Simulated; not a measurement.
# Bilayer In2Se3: surface electronic structure

How far below the vacuum do the levels of bilayer In2Se3 lie, and where along the normal do they sit?

Program: an electronic-structure code. Level of theory: DFT, PBEsol, plane-wave PAW, default files, scalar-relativistic, in the first sound run; inputs show where later runs differ. Results are calculated unless marked as measured.

### 1. The starting structure

The structure is triclinic, space group P-1 (No. 2). Conventional cell: a = 3.975 Å, b = 3.976 Å, c = 9.864 Å, α = 89.81°, β = 89.90°, γ = 60.03°. Nearest to In lie 6 Se at 2.65 to 2.96 Å. Nearest to Se lie 3 In at 2.65 Å. Nearest to Se lie 6 In at 2.96 Å. Farther neighbours and most contacts between anions are not listed.

Structure file:

```cif
data_structure
_symmetry_space_group_name_H-M 'P-1'
_symmetry_Int_Tables_number 2
_cell_length_a 3.9754
_cell_length_b 3.9757
_cell_length_c 9.8641
_cell_angle_alpha 89.810
_cell_angle_beta 89.905
_cell_angle_gamma 60.029
_cell_volume 135.05
loop_
_atom_site_label
_atom_site_type_symbol
_atom_site_symmetry_multiplicity
_atom_site_Wyckoff_symbol
_atom_site_fract_x
_atom_site_fract_y
_atom_site_fract_z
_atom_site_occupancy
In1 In 2 i 0.66685 0.66583 0.18963 1
Se1 Se 2 i 0.66656 0.66882 0.67635 1
Se2 Se 1 a 0.00000 0.00000 0.00000 1
```

### 2. The crystal that the slab is cut from

The crystal itself, as given and without relaxation, is the reference for what the surface changes.

Input file input.yaml:

```yaml
crystal:
  lattice:
    - [3.9754087609, 0.0, 0.0]
    - [1.986098734, 3.4440312671, 0.0]
    - [0.0164400351, 0.028333768, 9.864078364]
  atoms:
    - { symbol: In, position: [0.66684806, 0.66583123, 0.1896293] }
    - { symbol: In, position: [0.33315194, 0.33416877, 0.8103707] }
    - { symbol: Se, position: [0.6665612, 0.66881569, 0.67634528] }
    - { symbol: Se, position: [0.3334388, 0.33118431, 0.32365472] }
    - { symbol: Se, position: [0.0, 0.0, 0.0] }
kpoints:
  mp_grid: { grid: [8, 8, 4] }
scf:
  occupations: { method: fermi_dirac, width: 0.02 }
  n_extra_bands: 4
hamiltonian:
  xc: pbesol
  pseudopotentials: { kind: paw }
output:
  forces: true
  stress: true
```

The run is started by

```bash
$ dft run input.yaml --threads 4 --pin off --max-ram 14336MiB --backend cpu --events-out ev --progress --plain --runs-dir out
```

Numbers of over 12 decimals in the logs are rounded to 6 here.

Log:

```text
scf.n_extra_bands = 4 over 37 filled bands (N_el = 74.0): the run solves 41 bands
Engine: dft, aarch64-unknown-linux-gnu
Pseudopotentials: kind: paw
Pseudopotential: In, paw, valence charge 13, recommended cutoff 420 eV (normal), In.paw
Pseudopotential: Se, paw, valence charge 16, recommended cutoff 420 eV (normal), Se.paw
Functional definition: PBEsol
  exchange = pbesol_x
  correlation = pbesol_c
Crystal: 5 atoms, lattice volume = 135.053 Å³
Basis set: ecut = 420 eV, 2667 PW (Γ), exchange–correlation on 54×54×144 points (8 copies of the dense FFT grid, shifted against one another)
Bands: 41, of which v1, the nominal top of the filled ones, is band 37 counted from 1 (36 counted from 0)
Symmetry: 2 space group operations
Space group: P-1 (ITA 2), of the structure as read, at distance tolerance 5.1e-5 Å
k-points: 132 of 256
Non-local potential: In, projectors of the file, l = 0: 2, l = 1: 2, l = 2: 2, l = 3: 2
Non-local potential: Se, projectors of the file, l = 0: 2, l = 1: 2, l = 2: 3, l = 3: 1
PAW form: soft (Blöchl's): semilocal exchange-correlation on the pseudo side does not see the compensation charge
PAW frozen core: In, regenerated for the run's functional, and the local potential with it (the file was generated under x = pbe(κ = 0.804, μ = 0.219515), c = pbe(β = 0.066725))
PAW frozen core: Se, regenerated for the run's functional, and the local potential with it (the file was generated under x = pbe(κ = 0.804, μ = 0.219515), c = pbe(β = 0.066725))
PAW one-centre angular grid: In, 590 points (default); XC on 64 Gauss nodes
PAW one-centre angular grid: Se, 590 points (default); XC on 64 Gauss nodes
Initial density: superposition of atomic densities (neutral atoms: chi_scale 0, normalization atom), corrected by the library's trained network
Initial wavefunctions: pseudopotential atomic-orbital guess
Functional: x = pbesol(κ = 0.804, μ = 0.123457), c = pbesol(β = 0.046)
SCF iter   1: F=—  HF=-27325.800496 eV  |F-HF|=—  |Δ(HF+E_count)|=         —  Δρ=3.62e-3  dr2=2.19e-2  ethr=1.77e-3  ⟨swp⟩=6.4  Hψ=21655  notcnv=0
preconditioner: auto → Resta (q_TF=auto, 2.468 Å⁻¹)  ε∞=3.9  [insulator: Δε(μ)=0.144 eV  Ē_g=12.364 eV  σ=0.020 eV  W_gap=0.94  n_scr=36 (ndim 8)  ℏωp=21.2 eV  f_vac=0.115  D(μ)=0.09/eV (n_scr^D=0)  ε∞_Penn≈3.9]
SCF iter   2: F=—  HF=-27325.792344 eV  |F-HF|=—  |Δ(HF+E_count)|=   8.15e-3  Δρ=1.60e-3  dr2=4.27e-3  ethr=2.96e-5  ⟨swp⟩=2.9  Hψ=11654  notcnv=0
SCF iter   3: F=—  HF=-27325.791413 eV  |F-HF|=—  |Δ(HF+E_count)|=   9.31e-4  Δρ=4.07e-4  dr2=2.71e-4  ethr=5.77e-6  ⟨swp⟩=2.0  Hψ=8844  notcnv=0
SCF iter   4: F=—  HF=-27325.791446 eV  |F-HF|=—  |Δ(HF+E_count)|=   3.27e-5  Δρ=1.42e-4  dr2=3.51e-5  ethr=3.66e-7  ⟨swp⟩=2.0  Hψ=6876  notcnv=0
SCF iter   5: F=—  HF=-27325.791465 eV  |F-HF|=—  |Δ(HF+E_count)|=   1.89e-5  Δρ=3.79e-5  dr2=3.65e-6  ethr=4.74e-8  ⟨swp⟩=2.9  Hψ=10280  notcnv=0
SCF iter   6: F=—  HF=-27325.791466 eV  |F-HF|=—  |Δ(HF+E_count)|=   1.75e-6  Δρ=1.63e-5  dr2=9.87e-7  ethr=4.93e-9  ⟨swp⟩=2.0  Hψ=6868  notcnv=0
SCF iter   7: F=-27325.791466 eV  HF=-27325.791466 eV  |F-HF|=9.36e-9  |Δ(HF+E_count)|=   6.04e-8  Δρ=4.86e-6  dr2=4.39e-8  ethr=1.35e-10  ⟨swp⟩=3.0  Hψ=22960  notcnv=0
SCF 1 converged in 7 iterations: F = -27325.791466 eV  dr2 = 4.39e-8
  greatest PAW one-centre occupation: 1.000 electrons in one spin orbital (limit 2), on the Se atom at site 3 (counted from 0), in its partial waves of l = 2
SCF converged after 7 iterations
Free energy (F): -27325.791466 eV
Harris-Foulkes:  -27325.791466 eV  (|F-HF|=9.36e-9)
Internal energy: -27325.791349 eV  (E = F + TS)
E sigma→0 (E₀):  -27325.791407 eV
Entropy (-TS):   -0.000118 eV (-0.024 meV/atom)
Fermi energy:    7.072913 eV
--- Per-component energies (eV) ---
  E_band       = -1273.107631
  E_kinetic    = 842.046415
  E_local      = -10627.502208  (includes V_loc(G=0)·N_el)
  E_nonlocal   = -1039.155827
  E_hartree    = 5000.456370
  E_xc         = -735.009243
  E_vxc        = -491.736469  (∫ρ·V_xc dr)
  E_paw        = -13775.249390  (= ΣΔE_a)
  E_vpaw       = 42.326041  (= ΣTr[D̂ρ^β])
  E_aug_tail   = -0.001751  (compensation charges beyond the density's cutoff)
  E_ewald      = -6994.872871
  E_core_change = 3.497156  (= ΣΔE_core)
  E_smearing   = -0.000118  (= −TS)
  E_closure    = -0.000000  (closes the sum)
  Σ components = -27325.791466   (vs F -27325.791466, Δ=0.00e0)
--- Forces (eV/Å), atoms counted from 1 ---
  atom   1  In    -0.00261588    -0.00327236    -0.12000767
  atom   2  In     0.00261588     0.00327236     0.12000767
  atom   3  Se    -0.00117184    -0.00145273    -0.00098398
  atom   4  Se     0.00117184     0.00145273     0.00098398
  atom   5  Se     0.00000000     0.00000000     0.00000000
  max |Σ_I F_I| component: 0.00e0 eV/Å
--- Stress (GPa, compression-positive) ---
       -1.091476       0.005822      -0.003735
        0.005822      -1.091910      -0.005994
       -0.003735      -0.005994      -0.827337
  P = ⅓ Tr σ = -1.0036 GPa (-10.036 kbar)
```

The job ended after 7.8 s (4 threads of Arm Neoverse V2, shared host; peak memory 0.79 GiB; 30 s of CPU time).

This step gave:

- free energy: -27325.7915 eV
- energy at zero smearing: -27325.7914 eV
- Fermi energy: 7.073 eV
- gap by band count: 0.1644 eV
- symmetry operations: 2
- pressure: -1.004 GPa

The largest force, 0.12 eV/Å, shows that the atoms would still move at this level, mesh and basis.

### 3. Relaxing the atoms

System of this step: In2Se3. The cell holds 10 atoms: 6 Se and 4 In. Its edges and angles: a = 3.975 Å, b = 3.976 Å, c = 31.249 Å, α = 90.0°, β = 90.0°, γ = 60.0°. It derives from In2Se3. How the cell was made: sheets cut from a layered crystal; 2 sheets. Regions: L1, 1 atom (1 Se); L2, 1 atom (1 In); L3, 1 atom (1 Se); rest, 7 atoms (3 In and 4 Se). Vacuum lies along c.

The cut or typed positions aren't at rest, and spectra shift with geometry, so the relaxation comes first. A dispersion term is on, which sets the spacing of the sheets.

Input file input.yaml:

```yaml
crystal:
  lattice:
    - [3.975408761, 0.0, 0.0]
    - [1.986098734, 3.444031267, 0.0]
    - [0.0, 0.0, 31.2491894059]
  atoms:
    - { symbol: Se, position: [0.333497578, 0.35030083, 0.759993774] }
    - { symbol: In, position: [0.666903448, 0.683845134, 0.717687485] }
    - { symbol: Se, position: [5.0591e-05, 0.016453839, 0.657829348] }
    - { symbol: In, position: [0.333197735, 0.349062544, 0.59797121] }
    - { symbol: Se, position: [0.666603604, 0.682606848, 0.555664921] }
    - { symbol: Se, position: [0.333472283, 0.342073911, 0.444335079] }
    - { symbol: In, position: [0.666878152, 0.675618215, 0.40202879] }
    - { symbol: Se, position: [2.5296e-05, 0.00822692, 0.342170652] }
    - { symbol: In, position: [0.333172439, 0.340835625, 0.282312515] }
    - { symbol: Se, position: [0.666578309, 0.674379928, 0.240006226] }
kpoints:
  mp_grid: { grid: [6, 6, 1] }
scf:
  occupations: { method: fermi_dirac, width: 0.02 }
  n_extra_bands: 10
hamiltonian:
  xc: pbesol
  pseudopotentials: { kind: paw }
  dispersion: d3bj
output:
  forces: true
  write_potential: true
  volumetric_format: []
relax:
  f_tol: 0.03
  max_steps: 45
```

Log:

```text
[...]
Crystal: 10 atoms, lattice volume = 427.846 Å³
Basis set: ecut = 420 eV, 8445 PW (Γ), exchange–correlation on 54×54×432 points (8 copies of the dense FFT grid, shifted against one another)
Bands: 84, of which v1, the nominal top of the filled ones, is band 74 counted from 1 (73 counted from 0)
Symmetry: 2 space group operations
[...]
k-points: 20 of 36
[...]
SCF iter   1: F=—  HF=-54654.285976 eV  |F-HF|=—  |Δ(HF+E_count)|=         —  Δρ=2.94e-3  dr2=6.58e-2  ethr=1.77e-3  ⟨swp⟩=8.2  Hψ=6902  notcnv=0  defer=1
[...]
SCF iter   6: F=-54654.270407 eV  HF=-54654.270404 eV  |F-HF|=2.40e-6  |Δ(HF+E_count)|=   2.24e-5  Δρ=3.77e-5  dr2=7.28e-6  ethr=1.52e-8  ⟨swp⟩=9.9  Hψ=14378  notcnv=0
SCF 1 converged in 6 iterations: F = -54654.270407 eV  dr2 = 7.28e-6
[...]
relax step   1: F+E_penalty+E_count = -54654.27040664 eV  Δ(F+E_penalty+E_count) = +0.000e0 eV  max|allowed force component| = 1.880e-1 eV/Å  Δτ_max = 0.0000 Å  (6 SCF iters, dr2 threshold 2.25e-5 eV, accepted)
[...]
iter 1 solved again at ethr=7.61e-5 eV; its pass at ethr=3.10e-3 eV (dr2=1.13e-1 eV) is discarded
[...]
SCF iter   7: F=-54654.296455 eV  HF=-54654.296455 eV  |F-HF|=3.95e-7  |Δ(HF+E_count)|=   7.07e-6  Δρ=1.57e-5  dr2=1.61e-6  ethr=1.49e-9  ⟨swp⟩=11.0  Hψ=16021  notcnv=0
SCF 2 converged in 7 iterations: F = -54654.296455 eV  dr2 = 1.61e-6
relax step   2: F+E_penalty+E_count = -54654.29645459 eV  Δ(F+E_penalty+E_count) = -2.605e-2 eV  max|allowed force component| = 2.335e-1 eV/Å  Δτ_max = 0.1929 Å  (7 SCF iters, dr2 threshold 2.21e-6 eV, accepted)
SCF iter   1: F=—  HF=-54654.406736 eV  |F-HF|=—  |Δ(HF+E_count)|=         —  Δρ=7.69e-3  dr2=1.63e-1  ethr=1.18e-3  ⟨swp⟩=6.2  Hψ=4707  notcnv=0  defer=33
[...]
SCF iter   7: F=-54654.370086 eV  HF=-54654.370087 eV  |F-HF|=8.09e-7  |Δ(HF+E_count)|=   8.37e-7  Δρ=4.40e-6  dr2=8.90e-7  ethr=2.30e-9  ⟨swp⟩=10.4  Hψ=15481  notcnv=0
SCF 3 converged in 7 iterations: F = -54654.370086 eV  dr2 = 8.90e-7
relax step   3: F+E_penalty+E_count = -54654.37008648 eV  Δ(F+E_penalty+E_count) = -7.363e-2 eV  max|allowed force component| = 6.691e-2 eV/Å  Δτ_max = 0.1922 Å  (7 SCF iters, dr2 threshold 3.41e-6 eV, accepted)
[...]
relax step   4: F+E_penalty+E_count = -54654.40493643 eV  Δ(F+E_penalty+E_count) = -3.485e-2 eV  max|allowed force component| = 7.813e-2 eV/Å  Δτ_max = 0.1950 Å  (9 SCF iters, accepted)
[...]
relax step   5: F+E_penalty+E_count = -54654.40838621 eV  Δ(F+E_penalty+E_count) = -3.450e-3 eV  max|allowed force component| = 6.490e-2 eV/Å  Δτ_max = 0.0569 Å  (8 SCF iters, accepted)
[...]
relax step   6: F+E_penalty+E_count = -54654.40894824 eV  Δ(F+E_penalty+E_count) = -5.620e-4 eV  max|allowed force component| = 2.177e-2 eV/Å  Δτ_max = 0.0183 Å  (6 SCF iters, dr2 threshold 2.91e-6 eV, accepted)
[...]
SCF iter   2: F=-54654.408948 eV  HF=-54654.408948 eV  |F-HF|=9.50e-8  |Δ(HF+E_count)|=   4.93e-6  Δρ=2.69e-6  dr2=9.14e-8  ethr=6.76e-11  ⟨swp⟩=7.0  Hψ=11850  notcnv=0
SCF 7 converged in 2 iterations: F = -54654.408948 eV  dr2 = 9.14e-8
relax step   7: F+E_penalty+E_count = -54654.40894823 eV  Δ(F+E_penalty+E_count) = +1.273e-8 eV  max|allowed force component| = 2.174e-2 eV/Å  Δτ_max = 0.0000 Å  (2 SCF iters, accepted)
NSCF: frozen V_eff on 20 k-points
the band table was solved once a step of the walk had ended and its energy, with any forces and stress, was formed, with the checks that follow a solve (8938 applications of the Hamiltonian). They found nothing against the state; the energy, forces and stress were not computed again (output.eigenvalues in the input reference)
SCF converged after 2 iterations
Free energy (F): -54654.408948 eV
[...]
Internal energy: -54654.402079 eV  (E = F + TS)
E sigma→0 (E₀):  -54654.405514 eV
Entropy (-TS):   -0.006869 eV (-0.687 meV/atom)
Fermi energy:    2.320857 eV
[...]
--- Forces (eV/Å), atoms counted from 1 ---
  atom   1  Se    -0.00013204    -0.00041964     0.00023346
  atom   2  In     0.00126053     0.00168479     0.01840315
  atom   3  Se    -0.00301526    -0.00373290    -0.00766091
  atom   4  In     0.00116136     0.00137655    -0.00089920
  atom   5  Se     0.00048335     0.00068743    -0.02174381
  atom   6  Se    -0.00048335    -0.00068743     0.02174381
  atom   7  In    -0.00116136    -0.00137655     0.00089920
  atom   8  Se     0.00301526     0.00373290     0.00766091
  atom   9  In    -0.00126053    -0.00168479    -0.01840315
  atom  10  Se     0.00013204     0.00041964    -0.00023346
  max |Σ_I F_I| component: 1.08e-19 eV/Å
--- Band table (eV; the first three rows and the last of 20) ---
  k-point 0: bands = [... 70 lower, 1.9253, 1.9447, 2.0110, 2.0128, 3.3030, 4.0359, 4.7788, 5.0285, ... 6 higher]
  k-point 1: bands = [... 70 lower, 1.6289, 1.9387, 2.0849, 2.2419, 4.5026, 4.5725, 4.7346, 4.9644, ... 6 higher]
  k-point 2: bands = [... 70 lower, 1.5321, 1.7984, 2.0003, 2.1314, 2.9606, 3.2688, 4.9488, 5.2975, ... 6 higher]
  k-point 19: bands = [... 70 lower, 1.5669, 1.7070, 1.9275, 2.0383, 2.3040, 2.7277, 4.6482, 5.1107, ... 6 higher]
--- Relaxed structure (7 steps of the walk, 7 accepted, 0 SCFs on fresh bases) ---
  F+E_penalty+E_count = -54654.40894823 eV   max|allowed force component| = 2.174e-2 eV/Å
  atoms:
    - { symbol: Se, position: [0.333597, 0.347354, 0.742550] }
    - { symbol: In, position: [0.666967, 0.680678, 0.700442] }
    - { symbol: Se, position: [0.000213704, 0.013393, 0.642293] }
    - { symbol: In, position: [0.333542, 0.346898, 0.584852] }
    - { symbol: Se, position: [0.666933, 0.680322, 0.542736] }
    - { symbol: Se, position: [0.333143, 0.344358, 0.457264] }
    - { symbol: In, position: [0.666534, 0.677782, 0.415148] }
    - { symbol: Se, position: [-0.000137817, 0.011287, 0.357707] }
    - { symbol: In, position: [0.333109, 0.344003, 0.299558] }
    - { symbol: Se, position: [0.666479, 0.677327, 0.257450] }
```

Elapsed: 57 s, on 4 threads; peak memory 1.4 GiB; 3.8 min of CPU time.

Relaxation path:

| step | energy less that of the first step (eV) | largest force component (eV/Å) |
| --- | --- | --- |
| 1 | 0.0000 | 0.1880 |
| 2 | -0.0260 | 0.2335 |
| 3 | -0.0997 | 0.0669 |
| 4 | -0.1345 | 0.0781 |
| 5 | -0.1380 | 0.0649 |
| 6 | -0.1385 | 0.0218 |
| 7 | -0.1385 | 0.0217 |

Forces are held to the 2 operations that the run works with; a distortion that breaks them can't arise in this run.

The atoms that moved most (Å):

| atom | dx | dy | dz | length |
| --- | --- | --- | --- | --- |
| Se10 | 0.005 | 0.010 | 0.545 | 0.545 |
| Se1 | -0.005 | -0.010 | -0.545 | 0.545 |
| In2 | -0.006 | -0.011 | -0.539 | 0.539 |
| In9 | 0.006 | 0.011 | 0.539 | 0.539 |
| Se3 | -0.005 | -0.011 | -0.486 | 0.486 |
| Se8 | 0.005 | 0.011 | 0.486 | 0.486 |
| In4 | -0.003 | -0.007 | -0.410 | 0.410 |
| In7 | 0.003 | 0.007 | 0.410 | 0.410 |

This step gave:

```
free energy             : -54654.4089 eV
energy at zero smearing : -54654.4055 eV
smearing term TS        : 0.006869 eV
Fermi energy            : 2.321 eV
```

Moves this large partly reflect the lattice, which isn't this functional's own: the parent crystal stands at -1.0 GPa.

### 4. Bands by layer

The main run: bands along the zone's path, each state's share in the top and middle regions, the DOS and the planar potential.

Input file input.yaml:

```yaml
crystal:
  lattice:
    - [3.975408761, 0.0, 0.0]
    - [1.986098734, 3.444031267, 0.0]
    - [0.0, 0.0, 31.2491894059]
  atoms:
    - { symbol: Se, position: [0.3335967901, 0.3473537244, 0.7425502556] }
    - { symbol: In, position: [0.6669666008, 0.6806780454, 0.7004418978] }
    - { symbol: Se, position: [0.0002137044, 0.0133933258, 0.6422927437] }
    - { symbol: In, position: [0.3335419419, 0.3468984969, 0.5848524015] }
    - { symbol: Se, position: [0.6669326458, 0.680322385, 0.5427359021] }
    - { symbol: Se, position: [0.3331432412, 0.3443583738, 0.4572640979] }
    - { symbol: In, position: [0.6665339451, 0.6777822619, 0.4151475985] }
    - { symbol: Se, position: [-0.0001378174, 0.011287433, 0.3577072563] }
    - { symbol: In, position: [0.3331092862, 0.3440027134, 0.2995581022] }
    - { symbol: Se, position: [0.6664790969, 0.6773270344, 0.2574497444] }
kpoints:
  mp_grid: { grid: [12, 12, 1] }
scf:
  occupations: { method: fermi_dirac, width: 0.02 }
  n_extra_bands: 14
hamiltonian:
  xc: pbesol
  pseudopotentials: { kind: paw }
output:
  forces: true
  write_potential: true
  volumetric_format: []
  dos:
    projected: true
    de: 0.05
    e_range: [-30, 12]
    method: { smearing: { sigma: 0.12, scheme: gaussian } }
  eigenstates:
    kpoints:
      - [-0.33333333, 0.33333333, 0.0]
      - [-0.36666667, 0.31666667, 0.0]
      - [-0.4, 0.3, 0.0]
      - [-0.43333333, 0.28333333, 0.0]
      - [-0.46666667, 0.26666667, 0.0]
      - [0.5, 0.25, 0.0]
      # [... 40 more points ...]
      - [-0.36666667, 0.26666667, 0.0]
      - [-0.35, 0.3, 0.0]
    e_range: [-8.0, 6.0]
    unfold:
      supercell_matrix: [[1, 0, 0], [0, 1, 0], [0, 0, 1]]
      layers:
        axis: 3
        edges: [0.129447, 0.328633, 0.428816, 0.571184, 0.671366, 0.870553]
```

Log:

```text
[...]
Crystal: 10 atoms, lattice volume = 427.846 Å³
Basis set: ecut = 420 eV, 8445 PW (Γ), exchange–correlation on 54×54×432 points (8 copies of the dense FFT grid, shifted against one another)
Bands: 88, of which v1, the nominal top of the filled ones, is band 74 counted from 1 (73 counted from 0)
Symmetry: 2 space group operations
[...]
k-points: 74 of 144
[...]
SCF iter   1: F=—  HF=-54651.525084 eV  |F-HF|=—  |Δ(HF+E_count)|=         —  Δρ=3.19e-3  dr2=8.06e-2  ethr=1.77e-3  ⟨swp⟩=7.5  Hψ=27681  notcnv=0  defer=45
[...]
SCF iter   8: F=-54651.506884 eV  HF=-54651.506884 eV  |F-HF|=1.01e-8  |Δ(HF+E_count)|=   1.44e-7  Δρ=1.03e-6  dr2=6.89e-9  ethr=6.76e-11  ⟨swp⟩=17.1  Hψ=50439  notcnv=0
SCF 1 converged in 8 iterations: F = -54651.506884 eV  dr2 = 6.89e-9
[...]
SCF converged after 8 iterations
Free energy (F): -54651.506884 eV
[...]
Internal energy: -54651.504147 eV  (E = F + TS)
E sigma→0 (E₀):  -54651.505515 eV
Entropy (-TS):   -0.002737 eV (-0.274 meV/atom)
Fermi energy:    2.364146 eV
[...]
--- Forces (eV/Å), atoms counted from 1 ---
  atom   1  Se    -0.00103107    -0.00152646     0.07709178
  atom   2  In     0.00141852     0.00190108     0.09598454
  atom   3  Se    -0.00193903    -0.00260543     0.04976737
  atom   4  In     0.00103837     0.00131760    -0.04746697
  atom   5  Se    -0.00018211    -0.00016745     0.04394758
  atom   6  Se     0.00018211     0.00016745    -0.04394758
  atom   7  In    -0.00103837    -0.00131760     0.04746697
  atom   8  Se     0.00193903     0.00260543    -0.04976737
  atom   9  In    -0.00141852    -0.00190108    -0.09598454
  atom  10  Se     0.00103107     0.00152646    -0.07709178
  max |Σ_I F_I| component: 2.17e-19 eV/Å
--- Band table (eV; the first three rows and the last of 74) ---
  k-point 0: bands = [... 70 lower, 1.9166, 1.9522, 2.0332, 2.0355, 3.3070, 4.0373, 4.7813, 5.0230, ... 10 higher]
  k-point 1: bands = [... 70 lower, 1.8381, 1.9343, 2.0629, 2.1365, 3.8032, 4.3345, 5.0187, 5.2976, ... 10 higher]
  k-point 2: bands = [... 70 lower, 1.6340, 1.9346, 2.0935, 2.2612, 4.5035, 4.5717, 4.7372, 4.9704, ... 10 higher]
  k-point 73: bands = [... 70 lower, 1.5711, 1.7046, 1.9320, 2.0529, 2.3027, 2.7275, 4.6535, 5.1137, ... 10 higher]
```

Run time: 70 s. Hardware: 4 threads; peak memory 2.4 GiB; 4.6 min of CPU time.

Numbers from this step:

| Property | Result |
| --- | --- |
| free energy | -54651.5069 eV |
| energy at zero smearing | -54651.5055 eV |
| smearing term TS | 0.002737 eV |
| Fermi energy | 2.364 eV |
| zero of energy | Fermi level |
| share of occupied states in no projected shell | 0.003 of the occupied states in the window |
| DOS at the Fermi level | 2.615 states/eV/cell |

(Continued in part 2 of 3.)

[Logs are printed without paths, hosts, clocks, repeated set-up lines and the standing remarks that a program may print on its own settings, such as how far it seeks lower states.]

[Hosts, paths, dates, database ids (printed as entryN), source tags and the programs' standing remarks are cut or masked in the printed files.]

[Maps of the electrostatic potential energy from the program leave out the sawtooth potential of an applied field or a dipole correction, so their vacuum need not be flat; work functions include it.]
